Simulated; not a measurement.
# Collinear magnetic orders of EuZn2Si2

Aim: find out whether EuZn2Si2 carries moments, and which collinear order costs least.

Calculated with an electronic-structure code; LDA; plane-wave spin-polarised DFT, collinear, default PAW files, self-consistent single point.

## Step 1: Set-up

The structure is tetragonal, space group I4/mmm (No. 139). The conventional cell has a = 4.241 Å, b = 4.241 Å, c = 10.146 Å, α = 90.00°, β = 90.00°, γ = 90.00°. Nearest to Eu lie 10 Si at 3.22 to 3.89 Å and 8 Zn at 3.31 Å. Nearest to Zn lie 4 Si at 2.52 Å and 4 Zn at 3.00 Å and 4 Eu at 3.31 Å. Si has 1 Si at 2.36 Å and 4 Zn at 2.52 Å and 5 Eu at 3.22 to 3.89 Å nearest. Farther neighbours are not listed.

## Step 2: Run 1 (ferro +)

The first start has every moment pointing the same way.

Input file input.yaml:

```yaml
crystal:
  lattice:
    - [-2.1204497006, 2.1204497006, 5.072958973]
    - [2.1204497006, -2.1204497006, 5.072958973]
    - [2.1204497006, 2.1204497006, -5.072958973]
  atoms:
    - { symbol: Eu, position: [0.0, 0.0, 0.0], spin: 7.0 }
    - { symbol: Zn, position: [0.25, 0.75, 0.5] }
    - { symbol: Zn, position: [0.75, 0.25, 0.5] }
    - { symbol: Si, position: [0.61649902, 0.61649902, 0.0] }
    - { symbol: Si, position: [0.38350098, 0.38350098, 0.0] }
magnetization:
  spin_polarized: true
kpoints:
  mp_grid: { grid: [12, 12, 12] }
hamiltonian:
  xc: lda
scf:
  occupations: { method: fermi_dirac, width: 0.1 }
  lower_state_search: "off"
checkpoint:
  write: ground.run
  compress: false
  write_wavefunctions: false
  write_every: 100000
```

Started as:

```sh
$ dft run input.yaml --threads 4 --pin off --max-ram 8192MiB --backend cpu --events-out ev --progress --plain --runs-dir out
```

Numbers of over 12 decimals in the logs are rounded to 6 here.

The log of the run:

```text
Engine: dft, aarch64-unknown-linux-gnu
Pseudopotentials: kind: paw
Pseudopotential: Eu, paw, valence charge 17, recommended cutoff 420 eV (normal), Eu.paw
Pseudopotential: Zn, paw, valence charge 12, recommended cutoff 420 eV (normal), Zn.paw
Pseudopotential: Si, paw, valence charge 4, recommended cutoff 420 eV (normal), Si.paw
Functional definition: SPW92
  exchange = slater_x
  correlation = pw_c
Crystal: 5 atoms, lattice volume = 91.238 Å³
Basis set: ecut = 420 eV, 1753 PW (Γ)
Bands: 34, of which v1, the nominal top of the filled ones, is band 25 counted from 1 (24 counted from 0)
Symmetry: 16 space group operations
Space group: I4/mmm (ITA 139), of the structure as read, at distance tolerance 4.5e-5 Å
Magnetic group: BNS 139.531 (UNI 1191), of the structure as read, at distance tolerance 4.5e-5 Å
k-points: 163 of 1728
Non-local potential: Eu, projectors of the file, l = 0: 3, l = 1: 2, l = 2: 2, l = 3: 3
Non-local potential: Zn, projectors of the file, l = 0: 2, l = 1: 2, l = 2: 3, l = 3: 1
Non-local potential: Si, projectors of the file, l = 0: 2, l = 1: 2, l = 2: 2
PAW form: soft (Blöchl's): semilocal exchange-correlation on the pseudo side does not see the compensation charge
PAW frozen core: Eu, regenerated for the run's functional, and the local potential with it (the file was generated under x = pbe(κ = 0.804, μ = 0.219515), c = pbe(β = 0.066725))
PAW frozen core: Zn, regenerated for the run's functional, and the local potential with it (the file was generated under x = pbe(κ = 0.804, μ = 0.219515), c = pbe(β = 0.066725))
PAW frozen core: Si, regenerated for the run's functional, and the local potential with it (the file was generated under x = pbe(κ = 0.804, μ = 0.219515), c = pbe(β = 0.066725))
PAW one-centre angular grid: Eu, 590 points (default); XC on 64 Gauss nodes
PAW one-centre angular grid: Zn, 590 points (default); XC on 64 Gauss nodes
PAW one-centre angular grid: Si, 110 points (default); XC on 64 Gauss nodes
Initial density: superposition of atomic densities (chi_scale 0.1, normalization cell)
Starting moments: Σ|m| = 7 μB on 1 of 5 sites
Initial wavefunctions: pseudopotential atomic-orbital guess
Functional: x = slater, c = lda
SCF iter   1: F=—  HF=-16277.146569 eV  |F-HF|=—  |Δ(HF+E_count)|=         —  Δρ=2.15e-1 (↑2.15e-1 ↓1.58e-1)  dr2=8.42e0  dr2_m=2.81e1  M=7.154 μB ∫|m|=7.369 μB  β_m=1.00  ethr=3.10e-3  ⟨swp⟩=6.4  Hψ=51836  notcnv=0
preconditioner: auto → Kerker (q_TF=auto, 2.460 Å⁻¹)  [metal: Δε(μ)=0.007 eV  Ē_g=8.543 eV  σ=0.100 eV  W_gap=0.02  n_scr=30 (ndim 8)  ℏωp=26.7 eV  f_vac=0.000  D(μ)=1.45/eV (n_scr^D=10)]
spin=Collinear: Kerker preconditioning applied to the charge; magnetization (m = ρ↑ − ρ↓) channel mixes plain (no charge-response kernel on spin).
SCF iter   2: F=—  HF=-16270.038329 eV  |F-HF|=—  |Δ(HF+E_count)|=    7.11e0  Δρ=2.32e-2 (↑2.32e-2 ↓2.19e-2)  dr2=1.26e0  dr2_m=2.89e-1  M=6.943 μB ∫|m|=7.114 μB  β_m=1.00  ethr=3.10e-3  ⟨swp⟩=3.2  Hψ=31127  notcnv=0  defer=18
SCF iter   3: F=—  HF=-16272.579745 eV  |F-HF|=—  |Δ(HF+E_count)|=    2.54e0  Δρ=1.53e-2 (↑1.53e-2 ↓8.97e-3)  dr2=8.76e-1  dr2_m=2.39e-2  M=6.968 μB ∫|m|=7.135 μB  β_m=1.00  ethr=2.58e-3  ⟨swp⟩=2.0  Hψ=19857  notcnv=0  defer=137
SCF iter   4: F=—  HF=-16275.210410 eV  |F-HF|=—  |Δ(HF+E_count)|=    2.63e0  Δρ=3.69e-2 (↑3.69e-2 ↓4.51e-3)  dr2=1.04e0  dr2_m=3.23e-1  M=6.664 μB ∫|m|=6.780 μB  β_m=0.30  ethr=1.79e-3  ⟨swp⟩=3.5  Hψ=26250  notcnv=0  defer=184
SCF iter   5: F=—  HF=-16276.587456 eV  |F-HF|=—  |Δ(HF+E_count)|=    1.38e0  Δρ=4.21e-3 (↑4.21e-3 ↓3.37e-3)  dr2=2.53e-2  dr2_m=3.89e-3  M=6.901 μB ∫|m|=7.038 μB  β_m=1.00  ethr=1.79e-3  ⟨swp⟩=2.3  Hψ=21062  notcnv=0  defer=274
SCF iter   6: F=—  HF=-16277.159423 eV  |F-HF|=—  |Δ(HF+E_count)|=   5.72e-1  Δρ=6.15e-3 (↑6.15e-3 ↓2.51e-3)  dr2=5.46e-2  dr2_m=4.43e-3  M=6.920 μB ∫|m|=7.058 μB  β_m=1.00  ethr=5.17e-5  ⟨swp⟩=2.0  Hψ=21045  notcnv=0  defer=291
SCF iter   7: F=—  HF=-16277.421528 eV  |F-HF|=—  |Δ(HF+E_count)|=   2.62e-1  Δρ=2.38e-3 (↑2.38e-3 ↓1.25e-3)  dr2=2.35e-3  dr2_m=2.56e-3  M=6.872 μB ∫|m|=6.999 μB  β_m=0.30  ethr=5.17e-5  ⟨swp⟩=2.5  Hψ=21306  notcnv=0  defer=292
SCF iter   8: F=—  HF=-16277.519967 eV  |F-HF|=—  |Δ(HF+E_count)|=   9.84e-2  Δρ=2.00e-3 (↑2.00e-3 ↓1.22e-3)  dr2=5.64e-3  dr2_m=7.60e-4  M=6.894 μB ∫|m|=7.024 μB  β_m=1.00  ethr=4.79e-6  ⟨swp⟩=2.0  Hψ=20851  notcnv=0  defer=293
SCF iter   9: F=—  HF=-16277.573666 eV  |F-HF|=—  |Δ(HF+E_count)|=   5.37e-2  Δρ=1.68e-3 (↑1.68e-3 ↓5.24e-4)  dr2=1.59e-3  dr2_m=8.46e-4  M=6.877 μB ∫|m|=7.003 μB  β_m=0.30  ethr=4.79e-6  ⟨swp⟩=2.2  Hψ=20779  notcnv=0  defer=293
SCF iter  10: F=—  HF=-16277.596122 eV  |F-HF|=—  |Δ(HF+E_count)|=   2.25e-2  Δρ=1.22e-3 (↑1.22e-3 ↓4.42e-4)  dr2=2.03e-3  dr2_m=2.49e-4  M=6.893 μB ∫|m|=7.021 μB  β_m=1.00  ethr=3.24e-6  ⟨swp⟩=2.0  Hψ=16352  notcnv=0  defer=293
[...]
spin-set hold released at iteration 14 (settled: charge residual and site-moment steps within their bounds): the magnetisation degrees of freedom join the quasi-Newton model from the next iteration; the mixer history was flushed
[...]
SCF iter  16: F=—  HF=-16277.619191 eV  |F-HF|=—  |Δ(HF+E_count)|=   8.03e-4  Δρ=9.08e-4 (↑9.08e-4 ↓5.98e-5)  dr2=7.84e-4  dr2_m=1.62e-4  M=6.891 μB ∫|m|=7.018 μB  β_m=0.39  ethr=4.58e-9  ⟨swp⟩=3.1  Hψ=26916  notcnv=0  defer=299
SCF iter  17: F=—  HF=-16277.619123 eV  |F-HF|=—  |Δ(HF+E_count)|=   6.82e-5  Δρ=1.24e-4 (↑1.24e-4 ↓4.42e-5)  dr2=6.39e-6  dr2_m=5.80e-6  M=6.886 μB ∫|m|=7.012 μB  β_m=0.69  ethr=4.58e-9  ⟨swp⟩=2.7  Hψ=20512  notcnv=0  defer=300
SCF iter  18: F=—  HF=-16277.619124 eV  |F-HF|=—  |Δ(HF+E_count)|=   1.00e-6  Δρ=1.15e-4 (↑1.15e-4 ↓1.44e-5)  dr2=9.68e-6  dr2_m=3.41e-6  M=6.886 μB ∫|m|=7.012 μB  β_m=0.85  ethr=4.58e-9  ⟨swp⟩=1.0  Hψ=10893  notcnv=0  defer=299
iter 19 met the thresholds in force, and the SCF goes on: an eigenvalue changes by 0.52 meV, over its tolerance of 0.50 meV (output.eigenvalues, Limitations)
SCF iter  19: F=-16277.619124 eV  HF=-16277.619124 eV  |F-HF|=5.55e-9  |Δ(HF+E_count)|=   7.32e-7  Δρ=1.66e-6 (↑1.66e-6 ↓8.23e-7)  dr2=3.46e-9  dr2_m=8.89e-10  M=6.886 μB ∫|m|=7.012 μB  β_m=0.74  ethr=2.04e-10  ⟨swp⟩=6.0  Hψ=39614  notcnv=0
iter 20 met the thresholds in force, and the SCF goes on: an eigenvalue changes by 0.74 meV, over its tolerance of 0.50 meV (output.eigenvalues, Limitations)
SCF iter  20: F=-16277.619124 eV  HF=-16277.619124 eV  |F-HF|=1.48e-8  |Δ(HF+E_count)|=   2.36e-9  Δρ=3.95e-6 (↑3.95e-6 ↓6.33e-7)  dr2=1.61e-8  dr2_m=2.77e-9  M=6.886 μB ∫|m|=7.012 μB  β_m=1.00  ethr=7.06e-12  ⟨swp⟩=1.1  Hψ=30770  notcnv=0
Mixer restart at iter 20: flushing history
SCF iter  21: F=-16277.619122 eV  HF=-16277.619124 eV  |F-HF|=2.20e-6  |Δ(HF+E_count)|=   1.67e-7  Δρ=4.38e-5 (↑4.38e-5 ↓2.56e-6)  dr2=2.02e-6  dr2_m=3.80e-7  M=6.886 μB ∫|m|=7.012 μB  β_m=1.00  ethr=7.06e-12  ⟨swp⟩=3.2  Hψ=23338  notcnv=0  κ⁻¹=1.0e0(r=1)
SCF iter  22: F=-16277.619124 eV  HF=-16277.619124 eV  |F-HF|=2.36e-10  |Δ(HF+E_count)|=   1.68e-7  Δρ=4.61e-7 (↑4.61e-7 ↓1.21e-7)  dr2=5.17e-10  dr2_m=3.78e-11  M=6.886 μB ∫|m|=7.012 μB  ethr=7.06e-12  ⟨swp⟩=1.5  Hψ=35799  notcnv=0
SCF 1 converged in 22 iterations: F = -16277.619124 eV  dr2 = 5.17e-10
  greatest PAW one-centre occupation: 1.000 electrons in one spin orbital (limit 2), on the Eu atom at site 0 (counted from 0), in its partial waves of l = 0
SCF converged after 22 iterations
an eigenvalue changed by more than its tolerance at an iteration that met the thresholds in force, so the SCF went on 2 times, its first undamped step at iteration 20: the last check found none over its tolerance
Magnetization: 6.8864 μB (27.9432 up, 21.0568 down)
Absolute magnetization: 7.0158 μB (∫|ρ↑−ρ↓|, with the PAW one-centre terms)
Spin contamination: 0.0877 ħ² per cell (⟨S²⟩ above its minimum at these occupations)
Per-site moments (μB) at R_I (Å): [(6.722259, 1.329614), (-0.00363588, 1.037907), (-0.00363588, 1.037907), (-0.013389, 0.975141), (-0.013389, 0.975141)]
Free energy (F): -16277.619124 eV
Harris-Foulkes:  -16277.619124 eV  (|F-HF|=2.36e-10)
Internal energy: -16277.548739 eV  (E = F + TS)
E sigma→0 (E₀):  -16277.583931 eV
Entropy (-TS):   -0.070384 eV (-14.077 meV/atom)
Fermi energy:    11.196735 eV
--- Per-component energies (eV) ---
  E_band       = 123.048195
  E_kinetic    = 701.491606
  E_local      = -5465.843863  (includes V_loc(G=0)·N_el)
  E_nonlocal   = 1749.716420
  E_hartree    = 2278.647666
  E_xc         = -561.721435
  E_vxc        = -410.587282  (∫ρ·V_xc dr)
  E_paw        = -10661.023300  (= ΣΔE_a)
  E_vpaw       = -1009.022970  (= ΣTr[D̂ρ^β])
  E_aug_tail   = -0.000676  (compensation charges beyond the density's cutoff)
  E_ewald      = -4323.232989
  E_core_change = 4.417833  (= ΣΔE_core)
  E_smearing   = -0.070384  (= −TS)
  E_closure    = 0.000000  (closes the sum)
  Σ components = -16277.619124   (vs F -16277.619124, Δ=0.00e0)
```

The job ended after 33 s (4 threads of Arm Neoverse V2, shared host; peak memory 0.92 GiB; 2 min of CPU time).

Site moment by atom:

```tsv
atom	site moment (μB)
Eu1	6.72
Zn2	0.00
Zn3	0.00
Si4	-0.01
Si5	-0.01
```

The run ends ferromagnetic, with moments up to 6.72 μB.

## Step 3: Start 2: antiferro q=(0,0,1/2) +−

Wavevectors q are in fractions of the reciprocal vectors of the first cell as typed.

Now an order with opposed moments, at the same cutoff and smearing.

The cell is doubled to 10 atoms to hold this order.

input.yaml, the sections that differ from step 2:

```yaml
crystal:
  lattice:
    - [-2.1204497006, 2.1204497006, 5.072958973]
    - [2.1204497006, -2.1204497006, 5.072958973]
    - [4.2408994012, 4.2408994012, -10.145917946]
  atoms:
    - { symbol: Eu, position: [0.0, 0.0, 0.0], spin: 7.0 }
    - { symbol: Eu, position: [0.0, 0.0, 0.5], spin: -7.0 }
    - { symbol: Zn, position: [0.25, 0.75, 0.25] }
    - { symbol: Zn, position: [0.25, 0.75, 0.75] }
    - { symbol: Zn, position: [0.75, 0.25, 0.25] }
    - { symbol: Zn, position: [0.75, 0.25, 0.75] }
    - { symbol: Si, position: [0.61649902, 0.61649902, 0.0] }
    - { symbol: Si, position: [0.61649902, 0.61649902, 0.5] }
    - { symbol: Si, position: [0.38350098, 0.38350098, 0.0] }
    - { symbol: Si, position: [0.38350098, 0.38350098, 0.5] }
kpoints:
  mp_grid: { grid: [12, 12, 6] }
# magnetization, hamiltonian, scf, checkpoint: as in step 2
```

The log of the run:

```text
[...]
Crystal: 10 atoms, lattice volume = 182.477 Å³
Basis set: ecut = 420 eV, 3539 PW (Γ)
Bands: 68, of which v1, the nominal top of the filled ones, is band 49 counted from 1 (48 counted from 0)
Symmetry: 8 space group operations
[...]
k-points: 154 of 864
[...]
Starting moments: Σ|m| = 14 μB on 2 of 10 sites
Starting magnetic order: antiferromagnet; a translation exchanges its spin sublattices: spin-degenerate at every k-point
[...]
SCF iter   1: F=—  HF=-32554.377413 eV  |F-HF|=—  |Δ(HF+E_count)|=         —  Δρ=1.89e-1 (↑1.89e-1 ↓1.89e-1)  dr2=1.71e1  dr2_m=5.63e1  M=0.000 μB ∫|m|=14.584 μB  β_m=1.00  ethr=3.10e-3  ⟨swp⟩=7.8  Hψ=50418  notcnv=0  defer=11
[...]
SCF iter  19: F=-32555.215878 eV  HF=-32555.215878 eV  |F-HF|=8.04e-9  |Δ(HF+E_count)|=   1.55e-6  Δρ=1.23e-6 (↑1.23e-6 ↓1.23e-6)  dr2=5.01e-9  dr2_m=1.40e-9  M=0.000 μB ∫|m|=13.866 μB  ethr=1.02e-10  ⟨swp⟩=12.3  Hψ=55551  notcnv=0
SCF 1 converged in 19 iterations: F = -32555.215878 eV  dr2 = 5.01e-9
[...]
SCF converged after 19 iterations
Magnetization: 0.0000 μB (49.0000 up, 49.0000 down)
Absolute magnetization: 13.8707 μB (∫|ρ↑−ρ↓|, with the PAW one-centre terms)
[...]
Per-site moments (μB) at R_I (Å): [(6.707628, 1.329614), (-6.707628, 1.329614), (5.527995466363956e-17, 1.037907), (-1.7816086552246688e-16, 1.037907), (-3.348735337450651e-17, 1.037907), (-1.9988705702971142e-16, 1.037907), (0.00272485, 0.975141), (-0.00272485, 0.975141), (0.00272485, 0.975141), (-0.00272485, 0.975141)]
Free energy (F): -32555.215878 eV
[...]
Internal energy: -32555.064802 eV  (E = F + TS)
E sigma→0 (E₀):  -32555.140340 eV
Entropy (-TS):   -0.151076 eV (-15.108 meV/atom)
Fermi energy:    11.199556 eV
[...]
```

Wall time 60 s (4 threads); peak memory 2.2 GiB; 4 min of CPU time.

Site moment by atom:

```tsv
atom	site moment (μB)
Eu1	6.71
Eu2	-6.71
Zn3	0.00
Zn4	0.00
Zn5	0.00
Zn6	0.00
Si7	0.00
Si8	0.00
Si9	0.00
Si10	0.00
```

The run ends antiferromagnetic, with moments up to 6.71 μB, 2.24 meV an atom above the first run in free energy.

## Step 4: Order 3, typed as antiferro q=(1/2,1/2,1/2) +−

A self-consistent run from these starting moments shows which magnetic state they lead to.

This order needs a doubled cell of 10 atoms.

This run holds the same structure in another cell (a 5.893 → 11.786 Å, b 5.893 → 10.146 Å, c 11.786 → 4.241 Å, α 137.8 → 90.0°, β 137.8 → 68.9°, γ 61.2 → 30.6°).

input.yaml, the sections that differ from step 3:

```yaml
crystal:
  lattice:
    - [-4.2408994012, 4.2408994012, 10.145917946]
    - [0.0, 0.0, 10.145917946]
    - [0.0, 4.2408994012, 0.0]
  atoms:
    - { symbol: Eu, position: [0.0, 0.0, 0.0], spin: 7.0 }
    - { symbol: Eu, position: [0.5, 0.0, 0.0], spin: -7.0 }
    - { symbol: Zn, position: [0.5, 0.75, 0.5] }
    - { symbol: Zn, position: [0.0, 0.75, 0.5] }
    - { symbol: Zn, position: [0.0, 0.25, 0.5] }
    - { symbol: Zn, position: [0.5, 0.25, 0.5] }
    - { symbol: Si, position: [0.0, 0.61649902, 0.0] }
    - { symbol: Si, position: [0.5, 0.61649902, 0.0] }
    - { symbol: Si, position: [0.0, 0.38350098, 0.0] }
    - { symbol: Si, position: [0.5, 0.38350098, 0.0] }
kpoints:
  mp_grid: { grid: [6, 12, 12] }
# magnetization, hamiltonian, scf, checkpoint: as in step 3
```

The log of the run:

```text
[...]
Free energy (F): -32555.214114 eV
[...]
Internal energy: -32555.057308 eV  (E = F + TS)
E sigma→0 (E₀):  -32555.135711 eV
Entropy (-TS):   -0.156807 eV (-15.681 meV/atom)
Fermi energy:    11.187922 eV
[...]
[key lines of the parts left out:]
SCF converged after 21 iterations
Magnetization: 0.0000 μB (49.0000 up, 49.0000 down)
```

The job ended after 50 s (4 threads; peak memory 1.6 GiB).

Site moment by atom:

```tsv
atom	site moment (μB)
Eu1	6.71
Eu2	-6.71
Zn3	0.00
Zn4	0.00
Zn5	0.00
Zn6	0.00
Si7	0.01
Si8	-0.01
Si9	0.01
Si10	-0.01
```

The run ends antiferromagnetic, with moments up to 6.71 μB, 2.41 meV an atom above the first run in free energy.

## Step 5: Start 4: antiferro q=(0,1/2,0) +−

The density is converged from the given moments; the state reached depends on that start.

This order needs a doubled cell of 10 atoms.

This run holds the same structure in another cell (a 11.786 → 5.893 Å, b 10.146 → 11.786 Å, c 4.241 → 5.893 Å, α 90.0 → 137.8°, β 68.9 → 137.8°, γ 30.6 → 61.2°).

input.yaml, the sections that differ from step 4:

```yaml
crystal:
  lattice:
    - [-2.1204497006, 2.1204497006, 5.072958973]
    - [4.2408994012, -4.2408994012, 10.145917946]
    - [2.1204497006, 2.1204497006, -5.072958973]
  atoms:
    - { symbol: Eu, position: [0.0, 0.0, 0.0], spin: 7.0 }
    - { symbol: Eu, position: [0.0, 0.5, 0.0], spin: -7.0 }
    - { symbol: Zn, position: [0.25, 0.375, 0.5] }
    - { symbol: Zn, position: [0.25, 0.875, 0.5] }
    - { symbol: Zn, position: [0.75, 0.125, 0.5] }
    - { symbol: Zn, position: [0.75, 0.625, 0.5] }
    - { symbol: Si, position: [0.61649902, 0.30824951, 0.0] }
    - { symbol: Si, position: [0.61649902, 0.80824951, 0.0] }
    - { symbol: Si, position: [0.38350098, 0.19175049, 0.0] }
    - { symbol: Si, position: [0.38350098, 0.69175049, 0.0] }
kpoints:
  mp_grid: { grid: [12, 6, 12] }
# magnetization, hamiltonian, scf, checkpoint: as in step 4
```

The log of the run:

```text
[...]
Crystal: 10 atoms, lattice volume = 182.477 Å³
Basis set: ecut = 420 eV, 3541 PW (Γ)
Bands: 68, of which v1, the nominal top of the filled ones, is band 49 counted from 1 (48 counted from 0)
Symmetry: 4 space group operations
[...]
k-points: 242 of 864
[...]
Starting moments: Σ|m| = 14 μB on 2 of 10 sites
[...]
Free energy (F): -32555.220565 eV
[...]
Internal energy: -32555.067958 eV  (E = F + TS)
E sigma→0 (E₀):  -32555.144262 eV
Entropy (-TS):   -0.152607 eV (-15.261 meV/atom)
Fermi energy:    11.193903 eV
[...]
[key lines of the parts left out:]
SCF converged after 19 iterations
Magnetization: 0.0000 μB (49.0000 up, 49.0000 down)
```

Run time: 97 s. Hardware: 4 threads; peak memory 3.1 GiB; 6.4 min of CPU time.

The run ends antiferromagnetic, with moments up to 6.71 μB, 1.77 meV an atom above the first run in free energy.

## Step 6: The states side by side

Lowest of the starts tried; no proof of the ground state. Ranking, by row:

```tsv
typed order	final state	order kept	energy over the lowest (meV an atom)	energy (meV a magnetic atom)	largest moment (μB)	net moment (μB a cell)	atoms
ferro +	ferromagnetic	yes	0	0	6.722	6.886	5
antiferro q=(0,1/2,0) +-	antiferromagnetic	yes	1.768	8.841	6.712	0	10
antiferro q=(0,0,1/2) +-	antiferromagnetic	yes	2.237	11.19	6.708	0	10
antiferro q=(1/2,1/2,1/2) +-	antiferromagnetic	yes	2.413	12.07	6.71	0	10
```

## Step 7: Against a Heisenberg model

Couplings from a run on the lowest state (constrained moments), the nearest shells, then any above a tenth of the largest J:

```tsv
pair	distance (Å)	mean J (meV)	range within the shell (meV)
Eu–Eu	4.24	0.697	0
Eu–Eu	5.89	0.495	0
Eu–Eu	6.00	-0.0610	0
Eu–Eu	8.41	0.159	0
Eu–Eu	8.48	0.0289	0
Eu–Eu	9.48	-0.0552	0
Eu–Eu	10.15	0.105	0
Eu–Eu	10.33	-0.0427	0
```

With E = −Σ J e·e over ordered pairs, summed pair by pair out to 11.94 Å, the orders cost (meV a magnetic atom):

```tsv
typed order	self-consistent	from the couplings
ferro +	0.0	0.0
antiferro q=(0,1/2,0) +-	8.8	9.0
antiferro q=(0,0,1/2) +-	11.2	11.9
antiferro q=(1/2,1/2,1/2) +-	12.1	12.4
```

## Step 8: Summary of results

```json
{
  "lowest state found": "ferromagnetic (typed ferro +)",
  "largest site moment in that state": "6.72 μB",
  "net moment a cell in that state": "6.89 μB",
  "next state": "antiferromagnetic, 8.84 meV a magnetic atom higher"
}
```

Of the runs that finished, the ferromagnetic state from the start «ferro +» lies lowest, with moments up to 6.72 μB, 8.8 meV a magnetic atom below the next, an antiferromagnetic state. The moments on Eu change by no more than 1 % between the orders, so they keep their size. The couplings rank the orders as the self-consistent runs do; the largest miss is 0.696 meV, on an order at 11.2 meV. These are free energies at a smearing of 0.1 eV; extrapolated to zero width the step to the next state is 11.8 meV a magnetic atom.

What this leaves open: Only free energies at a smearing of 0.1 eV are compared; with states at the Fermi level the differences shift at zero width. Only 4 distinct collinear end states were compared; further patterns, canted and longer-period orders are not in the ranking. The cell is a computed entry of a database, at its computed volume; whether it is the phase that this substance takes at low temperature was not checked, so the results belong to this structure alone. The program's own search for lower states was off in the run that this rests on. Without a U the 4f levels lie too near the Fermi level, which distorts moments, couplings and any orbital moment. The 4f shell is half filled, so it carries no orbital moment to first order.

[Logs and program files are shortened in this print: banners, set-up blocks, solver, clock and traceback lines can be left out without a mark of their own.]

[Logs are printed without paths, hosts, clocks, repeated set-up lines and the standing remarks that a program may print on its own settings, such as how far it seeks lower states.]

[Hosts, paths, dates, database ids (printed as entryN), source tags and the programs' standing remarks are cut or masked in the printed files.]

[Where a cell is said to come from a database of computed structures, the database is the Materials Project.]
